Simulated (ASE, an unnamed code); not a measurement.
# How settings change the result for H7C5SNO5 (P2_1/c) (152 atoms)

One fixed geometry of H7C5SNO5 (P2_1/c) (152 atoms) is solved on a ladder of settings. A setting counts as converged where the r.m.s. difference of forces stays under 1 % of the r.m.s. force.

Calculated with the unnamed code; Kohn-Sham DFT, PBE+D4, PAW (set soft_2), plane waves.

This is a report of a sequence of runs, with most program output left out.

## 1. The starting structure

The cell holds 152 atoms: 56 H, 40 C, 8 S, 8 N and 40 O. Cell: a = 10.454 Å, b = 10.702 Å, c = 13.679 Å, α = 90.0°, β = 96.5°, γ = 90.0°. It derives from H7C5SNO5 (P2_1/c), repeated 1×1×2. H7C5SNO5, space group P2_1/c, structure from the Crystallography Open Database, 1 x 1 x 2 conventional cells; every coordinate displaced by a Gaussian of 0.03 Å; bonds to H set to neutron lengths (C-H 1.089, N-H 1.015, O-H 0.983, B-H 1.19 Å) where the listed ones are shorter.

Limits known from the start: Only the Γ point is sampled in the main run, in a cell whose shortest periodic width is 10 Å.

## 2. Plane-wave single point

The first run fixes the reference, at a cutoff of 420 eV.

Input file input.yaml:

```yaml
crystal:
  lattice:
    - [10.4541, 0.0, 0.0]
    - [0.0, 10.7017, 0.0]
    - [-1.54926, 0.0, 13.59139]
  atoms:
    - { symbol: H, position: [0.91214, 0.39827, 0.18191] }
    - { symbol: H, position: [0.08901, 0.90016, 0.06664] }
    - { symbol: H, position: [0.08312, 0.59348, 0.31551] }
    - { symbol: H, position: [0.91363, 0.10066, 0.43401] }
    - { symbol: H, position: [0.13524, 0.34818, 0.45302] }
    - { symbol: H, position: [0.86579, 0.84986, 0.29904] }
    - { symbol: H, position: [0.8677, 0.65556, 0.04469] }
    - { symbol: H, position: [0.13416, 0.15303, 0.20275] }
    - { symbol: H, position: [0.40785, 0.27247, 0.14461] }
    - { symbol: H, position: [0.60213, 0.77132, 0.10142] }
    - { symbol: H, position: [0.60065, 0.73102, 0.35594] }
    - { symbol: H, position: [0.39783, 0.23163, 0.39394] }
    - { symbol: H, position: [0.74233, 0.54062, 0.1685] }
    - { symbol: H, position: [0.25896, 0.03952, 0.07929] }
    - { symbol: H, position: [0.25924, 0.45771, 0.3278] }
    - { symbol: H, position: [0.73944, 0.96379, 0.42352] }
    - { symbol: H, position: [0.51932, 0.45211, 0.14367] }
    - { symbol: H, position: [0.48085, 0.95648, 0.10066] }
    - { symbol: H, position: [0.47939, 0.54868, 0.34937] }
    - { symbol: H, position: [0.52198, 0.04473, 0.40186] }
    - { symbol: H, position: [0.6808, 0.07984, 0.16578] }
    - { symbol: H, position: [0.31748, 0.58047, 0.08583] }
    - { symbol: H, position: [0.31854, 0.91336, 0.33523] }
    - { symbol: H, position: [0.68309, 0.41394, 0.41229] }
    - { symbol: H, position: [0.90493, 0.18171, 0.1793] }
    - { symbol: H, position: [0.1008, 0.68482, 0.07088] }
    - { symbol: H, position: [0.10439, 0.818, 0.32237] }
    - { symbol: H, position: [0.89982, 0.31409, 0.42813] }
    - { symbol: C, position: [0.72069, 0.43287, 0.17216] }
    - { symbol: C, position: [0.27648, 0.93834, 0.08616] }
    - { symbol: C, position: [0.28296, 0.56058, 0.33127] }
    - { symbol: C, position: [0.72545, 0.05769, 0.41687] }
    [... 114 atom lines left out ...]
    - { symbol: O, position: [0.8962, 0.76144, 0.89637] }
    - { symbol: O, position: [0.10397, 0.25906, 0.85614] }
    - { symbol: O, position: [0.4663, 0.20525, 0.64936] }
    - { symbol: O, position: [0.5289, 0.70225, 0.59917] }
    - { symbol: O, position: [0.52999, 0.79438, 0.85129] }
    - { symbol: O, position: [0.47325, 0.29998, 0.89838] }
kpoints:
  mp_grid: { grid: [1, 1, 1] }
hamiltonian:
  xc: pbe
  dispersion: d4
scf:
  occupations: { method: fermi_dirac, width: 0.025 }
output:
  forces: true
  stress: true
  populations: true
  dos:
    method: { smearing: { sigma: 0.15 } }
    de: 0.1
    projected: { site_lists: { C: [C], H: [H], "N": ["N"], O: [O], S: [S] } }
  eigenvalues: true
  write_density: true
  write_potential: true
  volumetric_format: npy
  elf: true
```

Started as:

```bash
$ dft run input.yaml --threads 8 --pin off --max-ram 15872MiB --backend cpu --events-out ev --progress --plain --runs-dir out
```

Elapsed: 19 s, on 8 threads of Arm Neoverse V2, shared host; peak memory 2.1 GiB.

Read from the output:

| Quantity | Value |
| --- | --- |
| free energy | -43904.8263 eV |
| free energy per atom | -288.8475 eV/atom |
| SCF cycles | 10 |
| pressure | 4.583 GPa |
| r.m.s. force component | 1.863 eV/Å |
| longest force | 11.49 eV/Å |
| Fermi energy | 2.689 eV |
| gap (highest filled to lowest empty level) | 3.263 eV |
| spilling of the projection | 0.01644 |

The r.m.s. force component of 1.9 eV/Å and the pressure of 4.6 GPa set the scale for the differences below.

## 3. Support functions high

With localised support functions most steps grow linearly with size, though the diagonalisation grows faster unless the density matrix is cut; this run measures error and cost at this size. Besides, the program derives a nominal cutoff of 631 eV for this run, against the reference's 420.

This step: Kohn-Sham DFT, PBE+D4, PAW (set soft_2), localised support functions (high) (unnamed code).

input.yaml, the sections that differ from step 2:

```yaml
scf:
  occupations: { method: fermi_dirac, width: 0.025 }
  eigensolver: { kind: { support_functions: { accuracy: high } } }
  max_iter: 150
output:
  forces: true
  stress: true
  populations: true
  dos:
    method: { smearing: { sigma: 0.1 } }
    de: 0.1
    projected: { site_lists: { C: [C], H: [H], "N": ["N"], O: [O], S: [S] } }
  eigenvalues: true
# crystal, kpoints, hamiltonian: as in step 2
```

Wall time 8.1 min (8 threads); peak memory 12 GiB.

The program notes that the band table was not solved further than the SCF left it and it switched symmetry off.

Keys that differ from the reference: support_functions.accuracy = "high" and scf.max_iter = 150.

Forces differ from the reference by 7.9 meV/Å r.m.s., 0.42 % of their size, within a tolerance of 1 %; the energy by -5.0 meV/atom and the pressure by -0.033 GPa. It took 8.1 min and 18 cycles; the reference's time can't be set against it, since the two runs asked for unlike analyses.

## 4. Cutoff 300 eV

The basis is cut, and this run measures the price in accuracy. It goes from 420 to 300 eV.

This step: Kohn-Sham DFT, PBE+D4, PAW (set soft_2), plane waves (unnamed code).

Edit input.yaml of step 3 so:

```diff
@@ -14,4 +14,2 @@
   occupations: { method: fermi_dirac, width: 0.025 }
-  eigensolver: { kind: { support_functions: { accuracy: high } } }
-  max_iter: 150
 output:
@@ -25 +23,3 @@
   eigenvalues: true
+basis:
+  ecutwfc: "300 eV"
```

Elapsed: 13 s, on 8 threads; peak memory 1.5 GiB; 93 s of CPU time.

The program notes that the cutoff lies under the one recommended for these potentials.

Forces differ from the reference by 103 meV/Å r.m.s., 5.5 % of their size, far over a tolerance of 1 %; the energy by +181 meV/atom, the pressure by +1.0 GPa and the gap by +0.018 eV. The setting is coarser than the default on purpose.

## 5. Cutoff 350 eV

A lower cutoff means fewer plane waves; the question is what that does to the forces. It goes from 420 to 350 eV.

Edit input.yaml of step 4 so:

```diff
@@ -19,3 +19,3 @@
   dos:
-    method: { smearing: { sigma: 0.1 } }
+    method: { smearing: { sigma: 0.08 } }
     de: 0.1
@@ -24,2 +24,2 @@
 basis:
-  ecutwfc: "300 eV"
+  ecutwfc: "350 eV"
```

The job ended after 15 s (8 threads; peak memory 1.7 GiB; 1.8 min of CPU time).

Forces differ from the reference by 16 meV/Å r.m.s., 0.86 % of their size, within a tolerance of 1 %; the energy by +37 meV/atom and the pressure by +0.098 GPa.

## 6. K-mesh 2×2×2

A denser mesh tests the sampling of the Brillouin zone.

Edit input.yaml of step 5 so:

```diff
@@ -8,3 +8,3 @@
 kpoints:
-  mp_grid: { grid: [1, 1, 1] }
+  mp_grid: { grid: [2, 2, 2] }
 hamiltonian:
@@ -23,3 +23 @@
   eigenvalues: true
-basis:
-  ecutwfc: "350 eV"
```

The job ended after 3.1 min (8 threads; peak memory 12 GiB; 20 min of CPU time).

The program notes that it cut back its work space to fit the memory limit.

Forces differ from the reference by 6.8 meV/Å r.m.s., 0.36 % of their size, within a tolerance of 1 %; the energy by -0.51 meV/atom. It took 3.1 min and 10 cycles; the reference's time can't be set against it, since the two runs asked for unlike analyses.

## 7. Functional RPBE+D4

This functional strengthens the gradient correction of exchange, which tends to weaken binding against PBE. Besides, the parameters of the dispersion term change with the functional.

This step: Kohn-Sham DFT, RPBE+D4, PAW (set soft_2), plane waves (unnamed code).

Edit input.yaml of step 6 so:

```diff
@@ -8,5 +8,5 @@
 kpoints:
-  mp_grid: { grid: [2, 2, 2] }
+  mp_grid: { grid: [1, 1, 1] }
 hamiltonian:
-  xc: pbe
+  xc: rpbe
   dispersion: d4
```

Wall time 17 s (8 threads); peak memory 2.1 GiB; 2.1 min of CPU time.

Forces differ from the reference by 106 meV/Å r.m.s., 5.7 % of their size; the pressure by +0.66 GPa and the gap by -0.031 eV.

## 8. Support functions low

With localised support functions most steps grow linearly with size, though the diagonalisation grows faster unless the density matrix is cut; this run measures error and cost at this size.

This step: Kohn-Sham DFT, PBE+D4, PAW (set soft_2), localised support functions (low) (unnamed code).

input.yaml, the sections that differ from step 7:

```yaml
hamiltonian:
  xc: pbe
  dispersion: d4
scf:
  occupations: { method: fermi_dirac, width: 0.025 }
  eigensolver: { kind: { support_functions: { accuracy: low } } }
  max_iter: 150
output:
  forces: true
  stress: true
  populations: true
  dos:
    method: { smearing: { sigma: 0.1 } }
    de: 0.1
    projected: { site_lists: { C: [C], H: [H], "N": ["N"], O: [O], S: [S] } }
  eigenvalues: true
# crystal, kpoints: as in step 7
```

Wall time 1.7 min (8 threads); peak memory 3.5 GiB.

Keys that differ from the reference: support_functions.accuracy = "low" and scf.max_iter = 150.

Forces differ from the reference by 8.1 meV/Å r.m.s., 0.44 % of their size, within a tolerance of 1 %; the energy by -5.0 meV/atom and the pressure by -0.027 GPa. It took 1.7 min and 12 cycles; the reference's time can't be set against it, since the two runs asked for unlike analyses.

## 9. Spin polarised

Spin is switched on, but no starting moments are typed.

This step: Kohn-Sham DFT, PBE+D4, PAW (set soft_2), plane waves (unnamed code).

Edit input.yaml of step 8 so:

```diff
@@ -14,4 +14,3 @@
   occupations: { method: fermi_dirac, width: 0.025 }
-  eigensolver: { kind: { support_functions: { accuracy: low } } }
-  max_iter: 150
+  lower_state_search: "off"
 output:
@@ -25 +24,3 @@
   eigenvalues: true
+magnetization:
+  spin_polarized: true
```

The job ended after 25 s (8 threads; peak memory 3.3 GiB; 3.1 min of CPU time).

The program notes that spin was on with no starting moments.

Keys that differ from the reference: magnetization.spin_polarized = true and scf.lower_state_search = "off".

Forces differ from the reference by 0.014 meV/Å r.m.s., 8.0e-4 % of their size. The run ended on the unpolarised solution; from a start without moments that doesn't show that none is preferred.

Numbers from this run:

```
free energy                                      : -43904.8263 eV
free energy per atom                             : -288.8475 eV/atom
SCF cycles                                       : 14
pressure                                         : 4.583 GPa
r.m.s. force component                           : 1.863 eV/Å
longest force                                    : 11.49 eV/Å
Fermi energy                                     : 2.689 eV
gap (highest filled to lowest empty level) : 3.263 eV
spilling of the projection                       : 0.01644
```

Length of the force by element:

```csv
element,coordination,atoms,mean length of the force (eV/Å),spread,least,most
C,all,40,3.53,2.25,1.12,11.5
H,all,56,1.59,1.14,0.228,6.85
N,all,8,3.57,1.36,1.22,6.28
O,all,40,2.55,1.60,0.516,6.78
S,all,8,4.58,1.63,3.26,8.70
```

Löwdin charges by element (they lack the spilled electrons, 0.059 e an atom on average):

```
element  coordination  atoms  mean charge (e)  spread   least     most
      C           all     40           0.0132   0.183  -0.210    0.336
      H           all     56            0.295  0.0777   0.204    0.419
      N           all      8          -0.0883  0.0155  -0.112  -0.0616
      O           all     40           -0.688   0.150  -0.814   -0.362
      S           all      8             2.51  0.0251    2.48     2.56
```

States in the cell by windows of 1 eV, zero at the Fermi level; the larger projections on atomic orbitals stand beside the total:

| from (eV) | to (eV) | total up | total down | O p | C p | H s | N p | C s |
| --- | --- | --- | --- | --- | --- | --- | --- | --- |
| -18 | -17 | 0.2 | 0.2 | 0.0 | 0.1 | 0.0 | 0.0 | 0.2 |
| -17 | -16 | 5.9 | 5.9 | 0.2 | 3.3 | 0.8 | 0.4 | 5.5 |
| -16 | -15 | 9.9 | 9.9 | 0.1 | 3.3 | 1.8 | 2.4 | 11.3 |
| -15 | -14 | 0.0 | 0.0 | 0.0 | 0.0 | 0.0 | 0.0 | 0.0 |
| -14 | -13 | 1.0 | 1.0 | 1.1 | 0.0 | 0.3 | 0.0 | 0.0 |
| -13 | -12 | 12.6 | 12.6 | 3.1 | 8.2 | 2.7 | 3.8 | 6.0 |
| -12 | -11 | 9.6 | 9.6 | 6.3 | 2.7 | 2.3 | 1.3 | 2.1 |
| -11 | -10 | 9.8 | 9.8 | 2.6 | 6.4 | 3.8 | 3.9 | 1.5 |
| -10 | -9 | 8.8 | 8.8 | 5.9 | 4.5 | 2.2 | 2.0 | 0.9 |
| -9 | -8 | 15.3 | 15.3 | 10.0 | 10.0 | 1.9 | 2.0 | 0.9 |
| -8 | -7 | 28.1 | 28.1 | 19.5 | 15.8 | 5.7 | 2.9 | 1.6 |
| -7 | -6 | 22.4 | 22.4 | 13.1 | 18.1 | 5.8 | 3.8 | 0.6 |
| -6 | -5 | 21.7 | 21.7 | 19.0 | 12.9 | 3.9 | 4.5 | 0.5 |
| -5 | -4 | 25.5 | 25.5 | 38.5 | 6.4 | 2.4 | 0.7 | 0.2 |
| -4 | -3 | 18.7 | 18.7 | 25.1 | 9.3 | 0.7 | 0.5 | 0.1 |
| -3 | -2 | 26.4 | 26.4 | 34.4 | 14.8 | 0.1 | 2.6 | 0.0 |
| -2 | -1 | 8.0 | 8.0 | 14.7 | 0.8 | 0.0 | 0.3 | 0.0 |
| -1 | 1 | 0.0 | 0.0 | 0.0 | 0.0 | 0.0 | 0.0 | 0.0 |
| 1 | 2 | 3.8 | 3.8 | 0.6 | 5.4 | 0.0 | 1.4 | 0.0 |
| 2 | 3 | 12.1 | 12.1 | 0.9 | 20.2 | 0.1 | 2.0 | 0.1 |
| 3 | 4 | 0.2 | 0.2 | 0.0 | 0.1 | 0.2 | 0.0 | 0.0 |
| 4 | 5 | 3.8 | 3.8 | 0.4 | 0.7 | 3.2 | 0.1 | 0.6 |

Between -26 and -18 eV lie 96 more states.

The levels nearest the highest filled one (over half full), pooled over k-points and spins:

```csv
level less the highest filled one (eV),occupation
-0.142,1
-0.142,1
-0.0761,1
-0.0761,1
0,1
0,1
3.26,0
3.26,0
3.52,0
3.52,0
3.59,0
3.59,0
```

## 10. Dispersion off

The dispersion term is taken out, to show its share in the forces. Such a term doesn't depend on the density, so the levels stay.

This step: Kohn-Sham DFT, PBE, PAW (set soft_2), plane waves (unnamed code).

input.yaml, the sections that differ from step 9:

```yaml
hamiltonian:
  xc: pbe
scf:
  occupations: { method: fermi_dirac, width: 0.025 }
output:
  forces: true
  stress: true
  populations: true
  dos:
    method: { smearing: { sigma: 0.15 } }
    de: 0.1
    projected: { site_lists: { C: [C], H: [H], "N": ["N"], O: [O], S: [S] } }
  eigenvalues: true
# crystal, kpoints: as in step 9
# magnetization: removed
```

Wall time 17 s (8 threads); peak memory 2.1 GiB.

Forces differ from the reference by 6.1 meV/Å r.m.s., 0.33 % of their size; the pressure by +1.3 GPa.

## 11. Other settings

Changed here: basis.ecutwfc = "250 eV", scf.mixing.preconditioner = "local_kerker" and total_charge = 1.

This step: Kohn-Sham DFT, PBE+D4, PAW (set soft_2), plane waves (unnamed code).

input.yaml, the sections that differ from step 10:

```yaml
hamiltonian:
  xc: pbe
  dispersion: d4
scf:
  occupations: { method: fermi_dirac, width: 0.025 }
  mixing: { preconditioner: local_kerker }
output:
  forces: true
  stress: true
  populations: intrinsic
  dos:
    method: { smearing: { sigma: 0.08 } }
    de: 0.1
    projected: { site_lists: { C: [C], H: [H], "N": ["N"], O: [O], S: [S] } }
  eigenvalues: true
basis:
  ecutwfc: "250 eV"
total_charge: 1
# crystal, kpoints: as in step 10
```

Wall time 14 s (8 threads); peak memory 1.2 GiB.

Forces differ from the reference by 338 meV/Å r.m.s., 18 % of their size. The model changes along with numerical settings, so these numbers mix the two.

## 12. The ladder side by side

Each row is set against the plane-wave reference (Kohn-Sham DFT, PBE+D4, PAW (set soft_2), plane waves; r.m.s. force component 1.86 eV/Å). Energies are set beside the reference only for runs with its functional, potentials and electron count. The program adds a Pulay correction for the finite basis to its stress, so pressure follows the cutoff otherwise than in a code without one. Times are for 8 threads of Arm Neoverse V2, shared host. The reference's time includes ELF and grids, which some other runs skip.

| run | Δ force, r.m.s. (meV/Å) | share of r.m.s. force (%) | Δ energy (meV/atom) | Δ pressure (GPa) | Δ gap (eV) | cycles | time | host memory (GiB) |
| --- | --- | --- | --- | --- | --- | --- | --- | --- |
| reference | - | - | - | - | - | 10 | 19 s | 2.1 |
| support functions high | 7.86 | 0.422 | -5.03 | -0.0326 | -2.0e-4 | 18 | 8.1 min | 12 |
| cutoff 300 eV | 103 | 5.52 | 181 | 1.00 | 0.0175 | 10 | 13 s | 1.5 |
| cutoff 350 eV | 16.0 | 0.859 | 36.9 | 0.0979 | 0.0033 | 10 | 15 s | 1.7 |
| k-mesh 2×2×2 | 6.77 | 0.363 | -0.513 | -0.0016 | 0.0027 | 10 | 3.1 min | 12 |
| functional RPBE+D4 | 106 | 5.67 | - | 0.663 | -0.031 | 10 | 17 s | 2.1 |
| support functions low | 8.15 | 0.437 | -4.95 | -0.0267 | 0.0014 | 12 | 1.7 min | 3.5 |
| spin polarised § | 0.014 | 8.0e-4 | 0 | 0 | 0 | 14 | 25 s | 3.3 |
| dispersion off | 6.06 | 0.326 | - | 1.35 | 0 | 10 | 17 s | 2.1 |
| basis.ecutwfc = "250 eV", scf.mixing.preconditioner = "local_kerker" and total_charge = 1 | 338 | 18.1 | - | - | - | 24 | 14 s | 1.2 |

§ No starting moments were typed, so this run doesn't test for magnetism.

[end of part 1 of 2]

[Logs are printed without paths, hosts, clocks, repeated set-up lines and the standing remarks that a program may print on its own settings, such as how far it seeks lower states.]

[Hosts, paths, dates, database ids (printed as entryN), source tags and the programs' standing remarks are cut or masked in the printed files.]
